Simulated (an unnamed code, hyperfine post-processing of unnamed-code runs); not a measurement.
## Fermi-contact shifts in NaGdS2

Aim: the shifts that the unpaired electrons of Gd give to the NMR lines of 23Na and 33S in NaGdS2 at 330 K.

Method: DFT, PBEsol+U, plane-wave PAW, default files (PAW set soft_2), collinear spin, scalar-relativistic, in the unnamed code.

### Step 1. Set-up

It takes space group R-3m (No. 166, trigonal). The conventional cell has a = 4.014 Å, b = 4.014 Å, c = 19.878 Å, α = 90.00°, β = 90.00°, γ = 120.00°. Nearest to Gd lie 6 S at 2.76 to 2.77 Å. Nearest to S lie 3 Gd at 2.76 to 2.77 Å and 3 Na at 2.94 Å. Na has 6 S at 2.94 Å nearest. Farther neighbours and most contacts between anions are not listed.

As a file:

```cif
data_structure
_symmetry_space_group_name_H-M 'P 1'
_symmetry_Int_Tables_number 1
_cell_length_a 4.0138
_cell_length_b 8.0276
_cell_length_c 7.0195
_cell_angle_alpha 73.387
_cell_angle_beta 73.387
_cell_angle_gamma 60.000
_cell_volume 184.89
loop_
_atom_site_label
_atom_site_type_symbol
_atom_site_fract_x
_atom_site_fract_y
_atom_site_fract_z
_atom_site_occupancy
Gd1 Gd 0.50000 0.25000 0.50000 1
Gd2 Gd 0.50000 0.75000 0.50000 1
S3 S 0.24257 0.12125 0.27234 1
S4 S 0.24257 0.62125 0.27234 1
S5 S 0.75743 0.37875 0.72766 1
S6 S 0.75743 0.87875 0.72766 1
Na7 Na 0.00000 0.00000 0.00000 1
Na8 Na 0.00000 0.50000 0.00000 1
```

The cell is an entry of the Crystallography Open Database; it need not be the form that is stable at ambient conditions. The run's cell holds 8 atoms, a multiple of the primitive cell, so that one ion can be reversed against another. The atoms were relaxed beforehand at this level of theory at fixed cell, with all moments parallel.

### Step 2. All moments parallel

The hyperfine field is read from the state with all Gd moments parallel, which stands for the saturated paramagnet. A Hubbard U holds the open shell closer to the ion than the plain functional does, which changes how much spin reaches the ligands.

input.yaml

```yaml
crystal:
  lattice:
    - [-2.0069, 3.47605277, 0.0]
    - [-8.0276, 0.0, 0.0]
    - [-2.0069, 1.15868426, 6.626]
  atoms:
    - { symbol: Gd, position: [0.5, 0.25, 0.5], spin: 7.0 }
    - { symbol: Gd, position: [0.5, 0.75, 0.5], spin: 7.0 }
    - { symbol: S, position: [0.2425737978, 0.1212548666, 0.2723426713] }
    - { symbol: S, position: [0.2425737978, 0.6212548666, 0.2723426713] }
    - { symbol: S, position: [0.7574262022, 0.3787451334, 0.7276573287] }
    - { symbol: S, position: [0.7574262022, 0.8787451334, 0.7276573287] }
    - { symbol: Na, position: [0.0, 0.0, 0.0] }
    - { symbol: Na, position: [0.0, 0.5, 0.0] }
magnetization:
  spin_polarized: true
kpoints:
  mp_grid: { grid: [6, 6, 6] }
scf:
  lower_state_search: "off"
  occupations: { method: fermi_dirac, width: 0.02 }
hamiltonian:
  xc: pbesol
  hubbard: [{ species: Gd, l: f, u_eff: 6 }]
output:
  efg:
    contact_densities: true
    quadrupole_moments_barn: { Gd: 1.27, S: -0.0694, Na: 0.104 }
  forces: false
  write_density: true
  write_potential: true
  elf: true
  volumetric_format: npy
```

Started as:

```bash
$ dft run input.yaml --threads 4 --pin off --max-ram 8192MiB --backend cpu --events-out ev --progress --plain --runs-dir out
```

Numbers of over 12 decimals in the logs are rounded to 6 here.

Output:

```text
[a pick of lines, long numbers rounded; other set-up, energy and force rows are left out]
Functional definition: PBEsol
Crystal: 8 atoms, lattice volume = 184.894 Å³
Basis set: ecut = 420 eV, 3609 PW (Γ)
Symmetry: 8 space group operations
Magnetic group: BNS 12.58 (UNI 65), of the structure as read, at distance tolerance 5.7e-5 Å
k-points: 68 of 216
Functional: x = pbesol(κ = 0.804, μ = 0.123457), c = pbesol(β = 0.046)
SCF iter   1: F=—  HF=-24955.822123 eV  |F-HF|=—  |Δ(HF+E_count)|=         —  Δρ=1.69e-1 (↑1.55e-1 ↓1.69e-1)  dr2=2.67e0  dr2_m=4.40e1  M=14.000 μB ∫|m|=14.985 μB  β_m=1.00  ethr=3.10e-3  ⟨swp⟩=6.4  Hψ=28319  notcnv=0  defer=2
preconditioner: auto → Resta (q_TF=auto, 2.363 Å⁻¹)  ε∞=4.8  [insulator: Δε(μ)=1.437 eV  Ē_g=10.122 eV  σ=0.020 eV  W_gap=1.00  n_scr=40 (ndim 8)  ℏωp=19.7 eV  f_vac=0.000  D(μ)=0.00/eV (n_scr^D=0)  ε∞_Penn≈4.8]
SCF iter   2: F=—  HF=-24948.121944 eV  |F-HF|=—  |Δ(HF+E_count)|=    7.70e0  Δρ=1.97e-2 (↑1.36e-2 ↓1.97e-2)  dr2=1.16e0  dr2_m=2.23e-1  M=14.000 μB ∫|m|=14.578 μB  β_m=1.00  ethr=3.10e-3  ⟨swp⟩=2.8  Hψ=15738  notcnv=0  defer=797
SCF iter   3: F=—  HF=-24954.664518 eV  |F-HF|=—  |Δ(HF+E_count)|=    6.54e0  Δρ=3.81e-3 (↑3.81e-3 ↓3.23e-3)  dr2=9.65e-2  dr2_m=1.09e-3  M=14.000 μB ∫|m|=14.428 μB  β_m=1.00  ethr=1.48e-3  ⟨swp⟩=3.1  Hψ=14667  notcnv=0  defer=792
SCF iter   4: F=—  HF=-24958.404780 eV  |F-HF|=—  |Δ(HF+E_count)|=    3.74e0  Δρ=2.29e-3 (↑2.29e-3 ↓2.04e-3)  dr2=2.67e-2  dr2_m=2.76e-3  M=14.000 μB ∫|m|=14.389 μB  β_m=0.30  ethr=1.24e-4  ⟨swp⟩=3.5  Hψ=16372  notcnv=0  defer=781
SCF iter   5: F=—  HF=-24960.146094 eV  |F-HF|=—  |Δ(HF+E_count)|=    1.74e0  Δρ=1.89e-3 (↑1.89e-3 ↓1.46e-3)  dr2=2.34e-3  dr2_m=4.02e-3  M=14.000 μB ∫|m|=14.384 μB  β_m=0.30  ethr=3.42e-5  ⟨swp⟩=3.5  Hψ=16306  notcnv=0  defer=744
SCF iter   6: F=—  HF=-24960.960979 eV  |F-HF|=—  |Δ(HF+E_count)|=   8.15e-1  Δρ=1.81e-3 (↑1.04e-3 ↓1.81e-3)  dr2=1.63e-3  dr2_m=3.03e-3  M=14.000 μB ∫|m|=14.375 μB  β_m=0.30  ethr=3.00e-6  ⟨swp⟩=2.7  Hψ=14846  notcnv=0  defer=725
SCF iter   7: F=—  HF=-24961.359669 eV  |F-HF|=—  |Δ(HF+E_count)|=   3.99e-1  Δρ=1.62e-3 (↑1.07e-3 ↓1.62e-3)  dr2=7.43e-4  dr2_m=2.87e-3  M=14.000 μB ∫|m|=14.371 μB  β_m=0.64  ethr=2.09e-6  ⟨swp⟩=2.6  Hψ=15338  notcnv=0  defer=725
SCF iter   8: F=—  HF=-24961.756177 eV  |F-HF|=—  |Δ(HF+E_count)|=   3.97e-1  Δρ=5.90e-4 (↑5.90e-4 ↓4.50e-4)  dr2=5.44e-5  dr2_m=4.53e-4  M=14.000 μB ∫|m|=14.362 μB  β_m=0.82  ethr=9.52e-7  ⟨swp⟩=4.0  Hψ=18216  notcnv=0  defer=723
SCF iter   9: F=—  HF=-24961.756613 eV  |F-HF|=—  |Δ(HF+E_count)|=   4.36e-4  Δρ=1.56e-4 (↑1.56e-4 ↓1.06e-4)  dr2=1.15e-5  dr2_m=2.74e-5  M=14.000 μB ∫|m|=14.364 μB  β_m=0.91  ethr=6.97e-8  ⟨swp⟩=2.1  Hψ=12497  notcnv=0  defer=718
SCF iter  10: F=—  HF=-24961.756633 eV  |F-HF|=—  |Δ(HF+E_count)|=   1.94e-5  Δρ=1.06e-5 (↑1.06e-5 ↓9.45e-6)  dr2=1.15e-6  dr2_m=2.16e-8  M=14.000 μB ∫|m|=14.364 μB  β_m=0.96  ethr=1.47e-8  ⟨swp⟩=2.0  Hψ=11907  notcnv=0  defer=718
SCF iter  11: F=—  HF=-24961.756633 eV  |F-HF|=—  |Δ(HF+E_count)|=   6.57e-7  Δρ=6.42e-6 (↑6.42e-6 ↓4.48e-6)  dr2=3.13e-7  dr2_m=8.16e-9  M=14.000 μB ∫|m|=14.365 μB  β_m=0.89  ethr=1.48e-9  ⟨swp⟩=2.0  Hψ=10753  notcnv=0  defer=718
SCF iter  12: F=-24961.756633 eV  HF=-24961.756633 eV  |F-HF|=4.24e-8  |Δ(HF+E_count)|=   2.14e-8  Δρ=2.79e-6 (↑2.79e-6 ↓2.33e-6)  dr2=5.39e-8  dr2_m=2.23e-10  M=14.000 μB ∫|m|=14.365 μB  ethr=1.28e-10  ⟨swp⟩=11.1  Hψ=30179  notcnv=0
SCF 1 converged in 12 iterations: F = -24961.756633 eV  dr2 = 5.39e-8
SCF converged after 12 iterations
Magnetization: 14.0000 μB (46.0000 up, 32.0000 down)
Absolute magnetization: 14.3644 μB (∫|ρ↑−ρ↓|, with the PAW one-centre terms)
Per-site moments (μB) at R_I (Å): [(6.977267, 1.140542), (6.977267, 1.140542), (-0.036587, 1.140542), (-0.036587, 1.140542), (-0.036587, 1.140542), (-0.036587, 1.140542), (-0.00256475, 1.211531), (-0.00256475, 1.211531)]
Free energy (F): -24961.756633 eV
Fermi energy:    7.409863 eV
--- PAW observables at the nuclei: V_zz in 10²¹ V/m², potentials from the cell's mean, atoms counted from 1 ---
  atom   1  Gd V_zz =    +3.637775   η = 0.0045   by run symmetry: allowed   C_q = +111.7105 MHz
            electrostatic potential = -11770.678952 V   contact ρ = 3977473.302129 e/Å³   contact ρ_s (e/Å³): all electrons +5.892772, valence +77.397955
  atom   2  Gd V_zz =    +3.637775   η = 0.0045   by run symmetry: allowed   C_q = +111.7105 MHz
            electrostatic potential = -11770.678952 V   contact ρ = 3977473.302129 e/Å³   contact ρ_s (e/Å³): all electrons +5.892772, valence +77.397955
  atom   3  S  V_zz =    +0.019493   η = 0.4182   by run symmetry: allowed   C_q = -0.0327 MHz
            electrostatic potential = -1634.160417 V   contact ρ = 19698.159633 e/Å³   contact ρ_s (e/Å³): all electrons -0.211074, valence -0.222767
  atom   4  S  V_zz =    +0.019493   η = 0.4182   by run symmetry: allowed   C_q = -0.0327 MHz
            electrostatic potential = -1634.160417 V   contact ρ = 19698.159633 e/Å³   contact ρ_s (e/Å³): all electrons -0.211074, valence -0.222767
  atom   5  S  V_zz =    +0.019493   η = 0.4182   by run symmetry: allowed   C_q = -0.0327 MHz
            electrostatic potential = -1634.160417 V   contact ρ = 19698.159633 e/Å³   contact ρ_s (e/Å³): all electrons -0.211074, valence -0.222767
  atom   6  S  V_zz =    +0.019493   η = 0.4182   by run symmetry: allowed   C_q = -0.0327 MHz
            electrostatic potential = -1634.160417 V   contact ρ = 19698.159633 e/Å³   contact ρ_s (e/Å³): all electrons -0.211074, valence -0.222767
  atom   7  Na V_zz =    -0.113086   η = 0.0106   by run symmetry: allowed   C_q = -0.2844 MHz
            electrostatic potential = -979.640389 V   contact ρ = 5876.025163 e/Å³   contact ρ_s (e/Å³): all electrons -0.032257, valence -0.031575
  atom   8  Na V_zz =    -0.113086   η = 0.0106   by run symmetry: allowed   C_q = -0.2844 MHz
            electrostatic potential = -979.640389 V   contact ρ = 5876.025163 e/Å³   contact ρ_s (e/Å³): all electrons -0.032257, valence -0.031575
--- Band table (eV; the first three rows and the last of 136) ---
  k-point 0 ↑: bands = ["-43.6989", "-43.6984", "-37.6358", "-37.6248", "-15.7961", "-15.7892", "-15.7833", "-15.7827", "-15.7797", "-15.7797", "-15.1844", "-15.0975", "-15.0319", "-14.9710", "-14.9158", "-14.9157", "-5.0978", "-4.5036", "-4.1541", "-4.0976", "-0.3489", "-0.3489", "-0.3463", "-0.3388", "-0.3277", "-0.3191", "-0.3154", "-0.3067", "-0.3067", "-0.2996", "-0.2975", "-0.2871", "-0.2662", "-0.2602", "3.0466", "3.2476", "4.3610", "4.4648", "4.5923", "4.5924", "4.7094", "5.4026", "5.8075", "6.3734", "6.4728", "6.4729", "8.8377", "9.5249", "9.5251", "10.0695", "10.2124", "11.3180", "11.4357", "11.7346", "12.1106", "12.1112"]
  k-point 1 ↑: bands = ["-43.6989", "-43.6984", "-37.6358", "-37.6248", "-15.7963", "-15.7886", "-15.7834", "-15.7830", "-15.7797", "-15.7797", "-15.1841", "-15.0984", "-15.0317", "-14.9710", "-14.9158", "-14.9157", "-5.0667", "-4.4970", "-4.1953", "-4.1042", "-0.3490", "-0.3490", "-0.3462", "-0.3389", "-0.3277", "-0.3192", "-0.3156", "-0.3068", "-0.3067", "-0.2996", "-0.2975", "-0.2929", "-0.2662", "-0.2603", "3.1666", "3.1907", "4.2515", "4.6046", "4.6047", "4.7048", "4.7305", "5.4509", "5.7760", "6.0574", "6.4450", "6.4451", "8.7194", "9.5361", "9.5363", "9.9896", "10.5982", "11.3145", "11.4410", "11.8282", "12.1251", "12.1311"]
  k-point 2 ↑: bands = ["-43.6989", "-43.6984", "-37.6358", "-37.6248", "-15.7967", "-15.7874", "-15.7834", "-15.7834", "-15.7797", "-15.7797", "-15.1835", "-15.1002", "-15.0313", "-14.9710", "-14.9158", "-14.9157", "-4.9946", "-4.4831", "-4.2875", "-4.1182", "-0.3491", "-0.3491", "-0.3459", "-0.3390", "-0.3277", "-0.3194", "-0.3160", "-0.3068", "-0.3067", "-0.3040", "-0.2998", "-0.2975", "-0.2662", "-0.2607", "3.0285", "3.5654", "4.2102", "4.6300", "4.6301", "4.7765", "4.9649", "5.4090", "5.5831", "5.7092", "6.3892", "6.3893", "8.4751", "9.5566", "9.5568", "9.8520", "11.3042", "11.4503", "11.4509", "11.7337", "12.0162", "12.1805"]
  k-point 67 ↓: bands = ["-43.6993", "-43.6993", "-34.5553", "-34.5553", "-15.7940", "-15.7939", "-15.7876", "-15.7876", "-15.7843", "-15.7843", "-12.9799", "-12.9796", "-12.8395", "-12.8394", "-12.8116", "-12.8114", "-4.3266", "-4.2907", "-4.2201", "-4.1787", "3.7439", "3.7467", "3.9966", "4.3510", "4.6625", "4.6838", "4.7450", "4.8126", "5.2160", "5.3221", "5.4064", "5.7856", "9.9035", "10.0221", "10.2614", "10.3350", "10.7563", "10.7836", "10.8071", "10.8191", "10.8642", "10.8727", "10.8964", "10.9063", "10.9448", "10.9449", "11.1375", "11.1756", "11.2078", "11.3368", "11.6834", "12.1995", "12.5217", "12.8382", "12.9977", "13.4021"]
Occupation matrices written to <dir>
```

Run time: 54 s. Hardware: 4 threads of Arm Neoverse N1, shared host; peak memory 1.4 GiB; 3.3 min of CPU time.

The cell holds 14.00 μB on 2 Gd, so S = 3.50. The contact field is B = (2μ₀/3) μB ρ_s, 7.769 T for 1 e/Å³, and A_iso = γB/(2πS) sums over all ions. The valence part leaves out the polarisation of the shells that the files keep in the core (H has none; for Li and Na most or all inner electrons count as valence):

| site | atom | atoms in cell | links to Gd | field (T) | valence part (T) | A_iso (MHz) |
| --- | --- | --- | --- | --- | --- | --- |
| Na | 7 | 2 | 12 Gd through links of 90° (12) and 175° (6) | -0.251 | -0.245 | -0.807 |
| S | 3 | 4 | bonded to 3 Gd at 2.76 Å | -1.64 | -1.73 | -1.53 |

Spin density in the bc plane at fractional x = 0.000, with atoms of Na within 0.2 Å of it.

Ten even steps from '_' (-4.93 × 1e-3 e/Å³) to '@' (2.67 × 1e-3 e/Å³), each cell a mean:
```
++********************++********************
******++++++++++++**********++++++++++++****
****++++==========++++****++++==========++++
++**++++==--::::--==++++**++++==--::::--==++
++****++--..____..--==++****++--..____..--==
********==::______::++********==::______::++
########**++--::::==**########**++--::::==**
%%%%%%%%%%%%##****##%%%%%%%%%%%%%%##****##%%
@@@@@@@@@@@@@@@@%%@@@@@@@@@@@@@@@@@@@@%%@@@@
@@@@@@@@@@@@@@@@@@@@@@@@@@@@@@@@@@@@@@@@@@@@
@@%%####%%%%@@@@@@@@@@@@%%####%%%%@@@@@@@@@@
##**++====++##%%%%%%%%##**++====++##%%%%%%%%
**==::....::==**######**==::....::==**######
++==..______::++******++==..______::++******
++==--......::==++****++==--......::==++****
++++==------====++++**++++==------====++++**
**++++++++++++++++******++++++++++++++++****
********++++++****************++++++********
++******************++++******************++
```
Columns run along b (8.0 Å), rows up along c (7.0 Å). Atoms in or near the plane, at fractional coordinates: Na at (0.00, 0.00), Na at (0.50, 0.00).

### Step 3. Reversing single moments

Above the ordering point the moments are not free: their couplings set the Weiss constant, which scales every shift. Reversing one ion measures these couplings, and shows at once how much of each shift that ion sends.

input.yaml, as its differences from that of step 2:

```diff
@@ -6,3 +6,3 @@
   atoms:
-    - { symbol: Gd, position: [0.5, 0.25, 0.5], spin: 7.0 }
+    - { symbol: Gd, position: [0.5, 0.25, 0.5], spin: -7.0 }
     - { symbol: Gd, position: [0.5, 0.75, 0.5], spin: 7.0 }
@@ -29,5 +29 @@
   forces: false
-  write_density: true
-  write_potential: true
-  elf: true
-  volumetric_format: npy
```

Output:

```text
[a pick of lines, long numbers rounded; other set-up, energy and force rows are left out]
[...]
atom   1  Gd V_zz =    +3.658310   η = 0.0034   by run symmetry: allowed   C_q = +112.3411 MHz
[...]
atom   2  Gd V_zz =    +3.658310   η = 0.0034   by run symmetry: allowed   C_q = +112.3411 MHz
[...]
atom   3  S  V_zz =    +0.018703   η = 0.0334   by run symmetry: allowed   C_q = -0.0314 MHz
[...]
atom   4  S  V_zz =    +0.018703   η = 0.0334   by run symmetry: allowed   C_q = -0.0314 MHz
[...]
atom   5  S  V_zz =    +0.018703   η = 0.0334   by run symmetry: allowed   C_q = -0.0314 MHz
[...]
atom   6  S  V_zz =    +0.018703   η = 0.0334   by run symmetry: allowed   C_q = -0.0314 MHz
[...]
atom   7  Na V_zz =    -0.112665   η = 0.0085   by run symmetry: allowed   C_q = -0.2833 MHz
[...]
atom   8  Na V_zz =    -0.112665   η = 0.0085   by run symmetry: allowed   C_q = -0.2833 MHz
[...]
Occupation matrices written to <dir>
```

Run time: 27 s. Hardware: 4 threads; peak memory 1.4 GiB.

The parallel state has -24961.7566 eV at zero smearing. Each flip reverses one ion with all its periodic images. It gives an energy and, by half the change of the contact field, the share of that set of ions in each shift at 330 K (ppm; atoms of one site can get unlike shares):

| atom reversed | energy (eV) | change (meV) | Na | S |
| --- | --- | --- | --- | --- |
| Gd1 | -24961.7579 | -1.2 | -765 | -6600 / -3420 |

In mean-field theory Θ = ΔE (S + 1) / (6 S k_B): Θ = -3 K. Couplings between an ion and its own images are missing, and in this cell images lie no farther than 1.2 times the shortest distance between magnetic ions, so couplings that may matter are lost and this Θ is not relied on. Θ = 0 is used for the shifts.

### Step 4. The ladder of functionals

Spin transfer to the ligands hangs on how far the functional delocalises the open shell, so other levels show how much the fields depend on it.

Contact fields (T) with all moments parallel; times on 4 threads of Arm Neoverse N1, shared host. PBE0 ran on a 4×4×4 mesh, against 6×6×6 for the first row. Each level takes the cutoff that its files ask for.

| level | moment (μB) | time | Na | S |
| --- | --- | --- | --- | --- |
| PBEsol +U Gd 6 eV | 14.00 | 54 s | -0.251 | -1.64 |
| PBEsol, all-electron datasets | 14.00 | 2 min | -0.145 | -1.08 |
| PBE0 | 14.00 | 4.7 min | -0.200 | -1.60 |

Not finished: PBEsol+U on JTH files (refused after 0.03 s).

### Step 5. Shifts at temperature

The shift is δ = B · g μB (S + 1) / (3 k_B (T − Θ)) with g = 2; at 330 K and Θ = 0 K one tesla gives 6106 ppm. The anisotropy is a sum over point dipoles on the Gd ions, scaled alike; on atoms bound to Gd, spin in their own p shell adds an anisotropy that this leaves out.

| site | nucleus | δ_iso (ppm) | reduced anisotropy (ppm) | asymmetry |
| --- | --- | --- | --- | --- |
| Na | 23Na | -1530 | 3130 | 0.00 |
| S | 33S | -10000 | -777 | 0.00 |

The reduced anisotropy is δ_zz − δ_iso, with zz the principal value farthest from δ_iso. The flips give a small Θ, as is common among 4f⁷ ions.

23Na MAS at 11.7 T (131.8 MHz), 60 kHz, 330 K; contact and dipolar shift alone, no orbital or quadrupolar part; lines under 1.5 % of the strongest are left out. Lines of the NMR spectrum (strongest = 100):

| position (ppm) | label | intensity |
| --- | --- | --- |
| -3805.8 | Na -5 | 4.4 |
| -3350.7 | Na -4 | 22 |
| -2895.6 | Na -3 | 81 |
| -2440.5 | Na -2 | 100 |
| -1985.5 | Na -1 | 57 |
| -1530.4 | Na centre | 24 |
| -1075.3 | Na +1 | 32 |
| -620.2 | Na +2 | 39 |
| -165.2 | Na +3 | 19 |
| 289.9 | Na +4 | 39 |
| 745.0 | Na +5 | 26 |
| 1200.1 | Na +6 | 16 |
| 1655.2 | Na +7 | 6.4 |
| 2110.2 | Na +8 | 2.2 |

### Step 6. Summary of results

```
spin of Gd                                   : 3.50
Weiss constant, mean field (rough, not used) : -3 K
23Na contact shift at 330 K, Θ = 0 K         : -1530 ppm
33S contact shift at 330 K, Θ = 0 K          : -10000 ppm
```

What this shows: At 330 K the Gd moments shift 23Na on Na by -1530 ppm and 33S on S by -10000 ppm, scaled with a pure Curie law. No measured Weiss constant is at hand, and the one from single flips is too rough to scale with, so the shifts are given for a pure Curie law; each 30 K of Θ would move them by about 9 %. Over the levels shown that keep the moment, the field at Na runs from -0.251 T (PBEsol +U Gd 6 eV) to -0.145 T (PBEsol, ae). 2 further runs of this session (trial settings, or flips that did not finish) are not shown. The shift of Na is negative: the spin density at the nucleus is opposite to the Gd moments, the mark of spin polarisation outweighing delocalisation. All this holds only well above the ordering temperature and the strongest exchange, neither of which is computed. The orbital (chemical) shift and the pseudocontact shift from g anisotropy are not included. The contact density that the log prints at Gd itself is not to be used: it has the opposite sign to measured fields of 4f⁷ ions. Fields at its neighbours can be tens of per cent off. For anions bound to the magnetic ion the point-dipole anisotropy lacks the spin in their own p orbitals, and their lines are broad and relax fast. The dipole sum is for a spherical crystallite; bulk susceptibility, which broadens real lines, and quadrupolar couplings are left out.

[Logs are printed without paths, hosts, clocks, repeated set-up lines and the standing remarks that a program may print on its own settings, such as how far it seeks lower states.]

[Hosts, paths, dates, database ids (printed as entryN), source tags and the programs' standing remarks are cut or masked in the printed files.]
